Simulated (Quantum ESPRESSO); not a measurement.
## Moments of NiH2O2 from a parallel start

Aim: the moments that NiH2O2 holds when they start parallel.

Program: Quantum ESPRESSO 7.5. Level of theory: PBE with U = 7.5 eV on Ni d (ortho-atomic projectors); plane waves with GBRV 1.5 PBE potentials, no spin-orbit coupling. Results are calculated unless marked as measured.

This is a report of a sequence of runs, with most program output left out.

**1. The structure**

It takes space group C2 (No. 5, monoclinic). The conventional cell has a = 5.460 Å, b = 3.153 Å, c = 4.663 Å, α = 90.00°, β = 90.58°, γ = 90.00°. Ni has 6 O at 2.08 to 2.09 Å nearest. H has 1 O at 0.97 Å nearest. Nearest to O lie 1 H at 0.97 Å and 3 Ni at 2.08 to 2.09 Å. Farther neighbours and most contacts between anions are not listed.

The cell comes from Materials Project 2023-11-01, a database of computed structures, and need not be the stable phase.

**2. Start 1: ferro +**

The signs are those of the starting moments on the seeded atoms, the atoms that are given a moment.

ASE passes magmoms on as starting_magnetization. pw.x reads values of 1 or more as Bohr magnetons; where all are smaller, it reads them as fractions of the valence charge.

File pw.py:

```python
from ase import Atoms
from ase.calculators.espresso import Espresso, EspressoProfile

atoms = Atoms(['Ni', 'H', 'H', 'O', 'O'],
    cell=[[2.73008507, -1.57667588, 0.0],
         [2.73008507, 1.57667588, 0.0],
         [-0.04697345, 0.0, 4.66278372]],
    scaled_positions=[[0.071086, 0.928914, 0.0],
         [0.385614, 0.278966, 0.571461],
         [0.721034, 0.614386, 0.428539],
         [0.401757, 0.262912, 0.779703],
         [0.737088, 0.598243, 0.220297]],
    pbc=True,
    magmoms=[2.0, 0.0, 0.0, 0.0, 0.0])
input_data = {
    'control': {'calculation': 'scf', 'prefix': 'pwscf', 'outdir': './tmp', 'disk_io': 'nowf'},
    'system': {'ecutwfc': 40.0, 'ecutrho': 280.0, 'nbnd': 26, 'occupations': 'smearing', 'smearing': 'fd', 'degauss': 0.00734986, 'nspin': 2},
    'electrons': {'conv_thr': 1e-08, 'electron_maxstep': 150, 'mixing_beta': 0.3},
}
atoms.calc = Espresso(
    profile=EspressoProfile(command='mpirun -n 2 pw.x -nk 2', pseudo_dir='pseudo'),
    pseudopotentials={'O': 'o_pbe_v1.2.uspp.F.UPF', 'Ni': 'ni_pbe_v1.4.uspp.F.UPF', 'H': 'h_pbe_v1.4.uspp.F.UPF'},
    input_data=input_data,
    kpts=(8, 8, 8),
    koffset=(0, 0, 0),
    additional_cards=['HUBBARD {ortho-atomic}', 'U Ni-3d 7.5000'])
energy = atoms.get_potential_energy(force_consistent=True)
print(f'free energy: {energy:.6f} eV')
print('site moments (muB):', atoms.get_magnetic_moments().round(3))
```

Command:

```sh
$ OMP_NUM_THREADS=1 python3 pw.py > pw.log
```

Elapsed: 34 s, on 2 MPI ranks of AMD EPYC 9R45, shared host; peak memory 0.45 GiB; 68 s of CPU time.

Spin moment in the atom's sphere by atom:

| atom | spin moment in the atom's sphere (μB) |
| --- | --- |
| Ni1 | 1.77 |
| H2 | 0.00 |
| H3 | 0.00 |
| O4 | 0.04 |
| O5 | 0.04 |

This step gave:

```
smearing term TS       : 8.50e-9 eV
magnetization          : 2 μB
absolute magnetization : 2.029 μB
final state            : ferromagnetic
```

**3. Start 2: no spin polarisation**

Changes to pw.py since step 2:

```diff
@@ -12,7 +12,6 @@
          [0.737088, 0.598243, 0.220297]],
-    pbc=True,
-    magmoms=[2.0, 0.0, 0.0, 0.0, 0.0])
+    pbc=True)
 input_data = {
     'control': {'calculation': 'scf', 'prefix': 'pwscf', 'outdir': './tmp', 'disk_io': 'nowf'},
-    'system': {'ecutwfc': 40.0, 'ecutrho': 280.0, 'nbnd': 26, 'occupations': 'smearing', 'smearing': 'fd', 'degauss': 0.00734986, 'nspin': 2},
+    'system': {'ecutwfc': 40.0, 'ecutrho': 280.0, 'nbnd': 25, 'occupations': 'smearing', 'smearing': 'fd', 'degauss': 0.00734986},
     'electrons': {'conv_thr': 1e-08, 'electron_maxstep': 150, 'mixing_beta': 0.3},
@@ -28,2 +27 @@
 print(f'free energy: {energy:.6f} eV')
-print('site moments (muB):', atoms.get_magnetic_moments().round(3))
```

File espresso.pwi:

```
&CONTROL
   calculation      = 'scf'
   outdir           = './tmp'
   prefix           = 'pwscf'
   disk_io          = 'nowf'
   pseudo_dir       = 'pseudo'
/
&SYSTEM
   nbnd             = 25
   ecutwfc          = 40.0
   ecutrho          = 280.0
   occupations      = 'smearing'
   degauss          = 0.00734986
   smearing         = 'fd'
   ntyp             = 3
   nat              = 5
   ibrav            = 0
/
&ELECTRONS
   electron_maxstep = 150
   conv_thr         = 1e-08
   mixing_beta      = 0.3
/
&IONS
/
&CELL
/
&FCP
/
&RISM
/
ATOMIC_SPECIES
Ni 58.6934 ni_pbe_v1.4.uspp.F.UPF
H 1.008 h_pbe_v1.4.uspp.F.UPF
O 15.999 o_pbe_v1.2.uspp.F.UPF

K_POINTS automatic
8 8 8  0 0 0

CELL_PARAMETERS angstrom
2.73008507000000 -1.57667588000000 0.00000000000000
2.73008507000000 1.57667588000000 0.00000000000000
-0.04697345000000 0.00000000000000 4.66278372000000

ATOMIC_POSITIONS angstrom
Ni 2.7300850700 1.3525167168 0.0000000000  
H 1.7875164411 -0.1681493293 2.6645990474  
H 3.6256802489 -0.1681493293 1.9981846726  
O 1.7779775735 -0.2189135626 3.6355864548  
O 3.6352191165 -0.2189135626 1.0271972652  

HUBBARD {ortho-atomic}
U Ni-3d 7.5000
```

Command:

```sh
$ OMP_NUM_THREADS=1 python3 pw.py > pw.log
```

It took 17 s on 2 MPI ranks; peak memory 0.36 GiB.

Read from the output:

* smearing term TS: 0.1440 eV
* final state: non-magnetic (no spin polarisation)

**4. What a mistake does**

One input was spoiled on purpose, to see how the program answers.

File pw.in:

```
&CONTROL
  calculation = 'scf'
  prefix = 'pwscf'
  outdir = './tmp'
  pseudo_dir = './pseudo'
  disk_io = 'nowf'
/
&SYSTEM
  ibrav = 0
  nat = 5
  ntyp = 3
  ecutwfc = 40
  ecutrho = 280
  nbnd = 26
  occupations = 'smearing'
  smearing = 'fd'
  degauss = 0.5
  nspin = 2
  starting_magnetization(1) = 0.1111
  starting_magnetization(2) = 0
  starting_magnetization(3) = 0
/
&ELECTRONS
  conv_thr = 1d-08
  electron_maxstep = 100
  mixing_beta = 0.3
/
ATOMIC_SPECIES
Ni     58.6934 ni_pbe_v1.4.uspp.F.UPF
H       1.0080 h_pbe_v1.4.uspp.F.UPF
O      15.9990 o_pbe_v1.2.uspp.F.UPF
CELL_PARAMETERS angstrom
   2.7300850678   -1.5766758793    0.0000000000
   2.7300850678    1.5766758793    0.0000000000
  -0.0469734545    0.0000000000    4.6627837201
ATOMIC_POSITIONS crystal
Ni      0.0710860000    0.9289140000    0.0000000000
H       0.3856140000    0.2789660000    0.5714610000
H       0.7210340000    0.6143860000    0.4285390000
O       0.4017570000    0.2629120000    0.7797030000
O       0.7370880000    0.5982430000    0.2202970000
K_POINTS automatic
8 8 8 0 0 0
HUBBARD {ortho-atomic}
U Ni-3d 7.5000
```

Command:

```sh
$ OMP_NUM_THREADS=1 mpirun -n 2 pw.x -nk 2 -in pw.in > pw.out
```

Run time: 31 s. Hardware: 2 MPI ranks; peak memory 0.37 GiB.

Convergence was reached, yet the input spoils the result.

The fault in the input: a smearing width of 0.5 Ry, which is 6.8 eV.

Side by side:

| quantity | this run | same start on sound input | difference |
| --- | --- | --- | --- |
| largest moment (μB) | 0 | 1.7659 | -1.77 |
| magnetization (μB) | 0 | 2 | -2 |
| absolute magnetization (μB) | 0 | 2.029 | -2.03 |

One result that differs is the largest moment, 0 μB against 1.77 μB.

**5. Energies of the orders**

An order is kept where moments of 0.15 μB or more survive with the typed signs; meshes match where a doubled cell samples the same k points as the first cell.

Orders:

| start | final state | typed order kept | energy over the lowest (meV a seeded atom) | largest site moment (μB) | net moment (μB a cell of the first run) | mesh matched | CPU time (s) |
| --- | --- | --- | --- | --- | --- | --- | --- |
| ferro + | ferromagnetic | yes | 0 | 1.766 | 2 | yes | 68.24 |
| no spin polarisation | non-magnetic | - | 3259 | 0 | 0 | yes | 34 |

**6. Occupations of the corrected shells in the lowest state**

Occupations of the Hubbard shells:

| block | type | shell | spin | electrons | occupation numbers |
| --- | --- | --- | --- | --- | --- |
| 1 | Ni | 3d | up | 4.985 | 0.996 0.997 0.997 0.998 0.998 |
| 1 | Ni | 3d | down | 3.187 | 0.103 0.104 0.993 0.994 0.994 |

**7. Summary of results**

```
state found                              : ferromagnetic (from ferro +)
largest site moment                      : 1.77 μB
state without moments (under the same U) : 3259 meV a seeded atom higher
```

What this shows: Under a U the spinless run pays the Hubbard penalty of a partly filled shell, so its energy overstates what forming the moments gains. No opposed start was run, so this says nothing of the order that the crystal takes. Energies are free energies at an electronic temperature of 1160 K, which lowers moments and differences where the moments are itinerant.

[Logs and program files are shortened in this print: banners, set-up blocks, solver, clock and traceback lines can be left out without a mark of their own.]

[Logs are printed without paths, hosts, clocks, repeated set-up lines and the standing remarks that a program may print on its own settings, such as how far it seeks lower states.]

[Hosts, paths, dates, database ids (printed as entryN), source tags and the programs' standing remarks are cut or masked in the printed files.]

[Where a cell is said to come from a database of computed structures, the database is the Materials Project.]
